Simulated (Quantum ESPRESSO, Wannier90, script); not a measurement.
# TB2J couplings of MnPd against self-consistent energies, part 2 of 2

How well do couplings taken about one state of MnPd predict the energy of another order?

Quantum ESPRESSO, Wannier90 and TB2J; PBE, plane waves, collinear spins.

So far. Step 2 (Self-consistent run): The run ends ferromagnetic, in the typed pattern.

In doubt: a PseudoDojo file used here is known to give poor structures and forces, which bears on pressures, cells, forces and phonons.

## 8. Order with parallel moments +

Level of this step: PBE plane-wave DFT, collinear spins, PseudoDojo norm-conserving scalar-relativistic potentials (Quantum ESPRESSO).

Each order is converged on its own, with no rigid moments, to test what the couplings predict.

order.in

```
&control
  calculation = 'scf', prefix = 'w', outdir = './tmp', pseudo_dir = './pseudo'
/
&system
  ibrav = 0, nat = 2, ntyp = 2
  ecutwfc = 82
  occupations = 'smearing', smearing = 'fd', degauss = 0.003675
  nspin = 2
  starting_magnetization(1) = 0.350
/
&electrons
  conv_thr = 1e-07, mixing_beta = 0.25, mixing_mode = 'local-TF', electron_maxstep = 100
/
CELL_PARAMETERS angstrom
 2.87700000 0.00000000 0.00000000
 0.00000000 2.87700000 0.00000000
 0.00000000 0.00000000 3.58500000
ATOMIC_SPECIES
 Mn 1.0 Mn.upf
 Pd 1.0 Pd.upf
ATOMIC_POSITIONS crystal
 Mn 0.00000000 0.00000000 0.00000000
 Pd 0.50000000 0.50000000 0.50000000
K_POINTS automatic
 10 10 8 0 0 0
```

On the command line:

```sh
$ OMP_NUM_THREADS=1 mpirun -n 4 pw.x -nk 4 -in order.in > order.out
```

The program printed:

```text
[excerpt: banner, timings and solver notes left out]
[banner, memory and clock lines left out]
     bravais-lattice index     =            0
     lattice parameter (alat)  =       5.4367  a.u.
     unit-cell volume          =     200.2468 (a.u.)^3
     number of atoms/cell      =            2
     number of atomic types    =            2
     number of electrons       =        33.00
[...]
xc contribution           =     -79.07342256 Ry
     ewald contribution        =    -340.14351803 Ry
     total magnetization       =     4.37 Bohr mag/cell
     absolute magnetization    =     4.48 Bohr mag/cell
     convergence has been achieved in  11 iterations
     XML data file, charge density, pseudopotentials, collected wavefunctions
                                        0.00s GPU  (    1721 calls)
                                        0.00s GPU  (    1721 calls)
[key lines of the parts left out:]
!    total energy              =    -488.84819034 Ry
the Fermi energy is    17.4803 ev
```

Elapsed: 27 s, on 4 MPI ranks of Arm Neoverse V2, shared host; 1.8 min of CPU time.

The typed signs were kept, and the largest moment is 3.92 μB.

## 9. Order antiferro q=(0,1/2,1/2) +−

The next order is run with the same settings on a mesh of roughly like spacing.

order.in

```
&control
  calculation = 'scf', prefix = 'w', outdir = './tmp', pseudo_dir = './pseudo'
/
&system
  ibrav = 0, nat = 4, ntyp = 3
  ecutwfc = 82
  occupations = 'smearing', smearing = 'fd', degauss = 0.003675
  nspin = 2
  starting_magnetization(1) = 0.350
  starting_magnetization(2) = -0.350
/
&electrons
  conv_thr = 1e-07, mixing_beta = 0.25, mixing_mode = 'local-TF', electron_maxstep = 100
/
CELL_PARAMETERS angstrom
 2.87700000 0.00000000 0.00000000
 0.00000000 5.75400000 0.00000000
 0.00000000 2.87700000 3.58500000
ATOMIC_SPECIES
 Mn1 1.0 Mn.upf
 Mn2 1.0 Mn.upf
 Pd 1.0 Pd.upf
ATOMIC_POSITIONS crystal
 Mn1 0.00000000 0.00000000 0.00000000
 Mn2 0.00000000 0.50000000 0.00000000
 Pd 0.50000000 0.00000000 0.50000000
 Pd 0.50000000 0.50000000 0.50000000
K_POINTS automatic
 10 8 8 0 0 0
```

The program printed:

```text
[excerpt: banner, timings and solver notes left out]
[banner, memory and clock lines left out]
     bravais-lattice index     =            0
     lattice parameter (alat)  =       5.4367  a.u.
     unit-cell volume          =     400.4935 (a.u.)^3
     number of atoms/cell      =            4
     number of atomic types    =            3
     number of electrons       =        66.00
[...]
xc contribution           =    -158.11226580 Ry
     ewald contribution        =    -680.28703606 Ry
     total magnetization       =    -0.00 Bohr mag/cell
     absolute magnetization    =     8.41 Bohr mag/cell
     convergence has been achieved in  12 iterations
     XML data file, charge density, pseudopotentials, collected wavefunctions
                                        0.00s GPU  (    2282 calls)
                                        0.00s GPU  (    2282 calls)
[key lines of the parts left out:]
!    total energy              =    -977.69634366 Ry
the Fermi energy is    17.6290 ev
```

The job ended after 3 min (4 MPI ranks; 12 min of CPU time).

The typed signs were kept, and the largest moment is 3.93 μB.

## 10. Order antiferro q=(0,0,1/2) +−

The next order is run with the same settings on a mesh of roughly like spacing.

This run holds the same structure in another cell (b 5.754 → 2.877 Å, c 4.597 → 7.170 Å, α 51.3 → 90.0°).

order.in: that of step 9 with these lines changed.

```diff
@@ -16,4 +16,4 @@
  2.87700000 0.00000000 0.00000000
- 0.00000000 5.75400000 0.00000000
- 0.00000000 2.87700000 3.58500000
+ 0.00000000 2.87700000 0.00000000
+ 0.00000000 0.00000000 7.17000000
 ATOMIC_SPECIES
@@ -24,6 +24,6 @@
  Mn1 0.00000000 0.00000000 0.00000000
- Mn2 0.00000000 0.50000000 0.00000000
- Pd 0.50000000 0.00000000 0.50000000
- Pd 0.50000000 0.50000000 0.50000000
+ Mn2 0.00000000 0.00000000 0.50000000
+ Pd 0.50000000 0.50000000 0.25000000
+ Pd 0.50000000 0.50000000 0.75000000
 K_POINTS automatic
- 10 8 8 0 0 0
+ 10 10 4 0 0 0
```

The program printed:

```text
[excerpt: banner, timings and solver notes left out]
[banner, memory and clock lines left out]
     bravais-lattice index     =            0
     lattice parameter (alat)  =       5.4367  a.u.
     unit-cell volume          =     400.4935 (a.u.)^3
     number of atoms/cell      =            4
     number of atomic types    =            3
     number of electrons       =        66.00
[...]
xc contribution           =    -158.14680696 Ry
     ewald contribution        =    -680.28703606 Ry
     total magnetization       =    -0.00 Bohr mag/cell
     absolute magnetization    =     8.47 Bohr mag/cell
     convergence has been achieved in  12 iterations
     XML data file, charge density, pseudopotentials, collected wavefunctions
                                        0.00s GPU  (    1189 calls)
                                        0.00s GPU  (    1189 calls)
[key lines of the parts left out:]
!    total energy              =    -977.69346364 Ry
the Fermi energy is    17.5721 ev
```

Elapsed: 77 s, on 4 MPI ranks; 5.1 min of CPU time.

The typed signs were kept, and the largest moment is 3.94 μB.

## 11. The test

With E = −Σ J e·e over ordered pairs, the couplings give each order's energy by summing J times the product of the signs. Wavevectors q are fractions of the reciprocal vectors of the primitive cell. Both columns are counted from the first order, in meV a magnetic atom.

| order | largest moment (μB) | self-consistent | from the couplings |
| --- | --- | --- | --- |
| ferro + | 3.92 | 0.0 | 0.0 |
| antiferro q=(0,1/2,1/2) +− | 3.93 | 0.3 | 156.7 |
| antiferro q=(0,0,1/2) +− | 3.94 | 19.8 | 71.5 |

## 12. Summary of results

| Item | Value |
| --- | --- |
| energy of antiferro q=(0,1/2,1/2) +− above the first order | 0.3 meV self-consistent, 156.7 meV from the couplings |
| energy of antiferro q=(0,0,1/2) +− above the first order | 19.8 meV self-consistent, 71.5 meV from the couplings |

In words: For antiferro q=(0,1/2,1/2) +− the couplings predict 156.7 meV and the self-consistent runs give 0.3 meV, a ratio of 623.17. For antiferro q=(0,0,1/2) +− the couplings predict 71.5 meV and the self-consistent runs give 19.8 meV, a ratio of 3.60. Of the orders run, ferro + lies lowest. The couplings were taken on one mesh alone. Bonds that symmetry makes equal differ by up to 33 % of the largest coupling, so the Wannier model or TB2J's handling of it breaks the symmetry, and the couplings are unreliable; the predicted energies can change with the choice among symmetry-equal directions of an order. The couplings reach to 7.7 Å, describe small rotations about one state, and rest on the on-site splitting alone; TB2J also has known faults with misplaced Wannier centres. Other orders than these were not tried.

[Logs and program files are shortened in this print: banners, set-up blocks, solver, clock and traceback lines can be left out without a mark of their own.]

[Logs are printed without paths, hosts, clocks, repeated set-up lines and the standing remarks that a program may print on its own settings, such as how far it seeks lower states.]

[Hosts, paths, dates, database ids (printed as entryN), source tags and the programs' standing remarks are cut or masked in the printed files.]

[Where a cell is said to come from a database of computed structures, the database is the Materials Project.]

[Lattice constants of own cells that a recipe calls measured were typed without a cited source.]

[This study's Quantum ESPRESSO runs used version 7.5.]
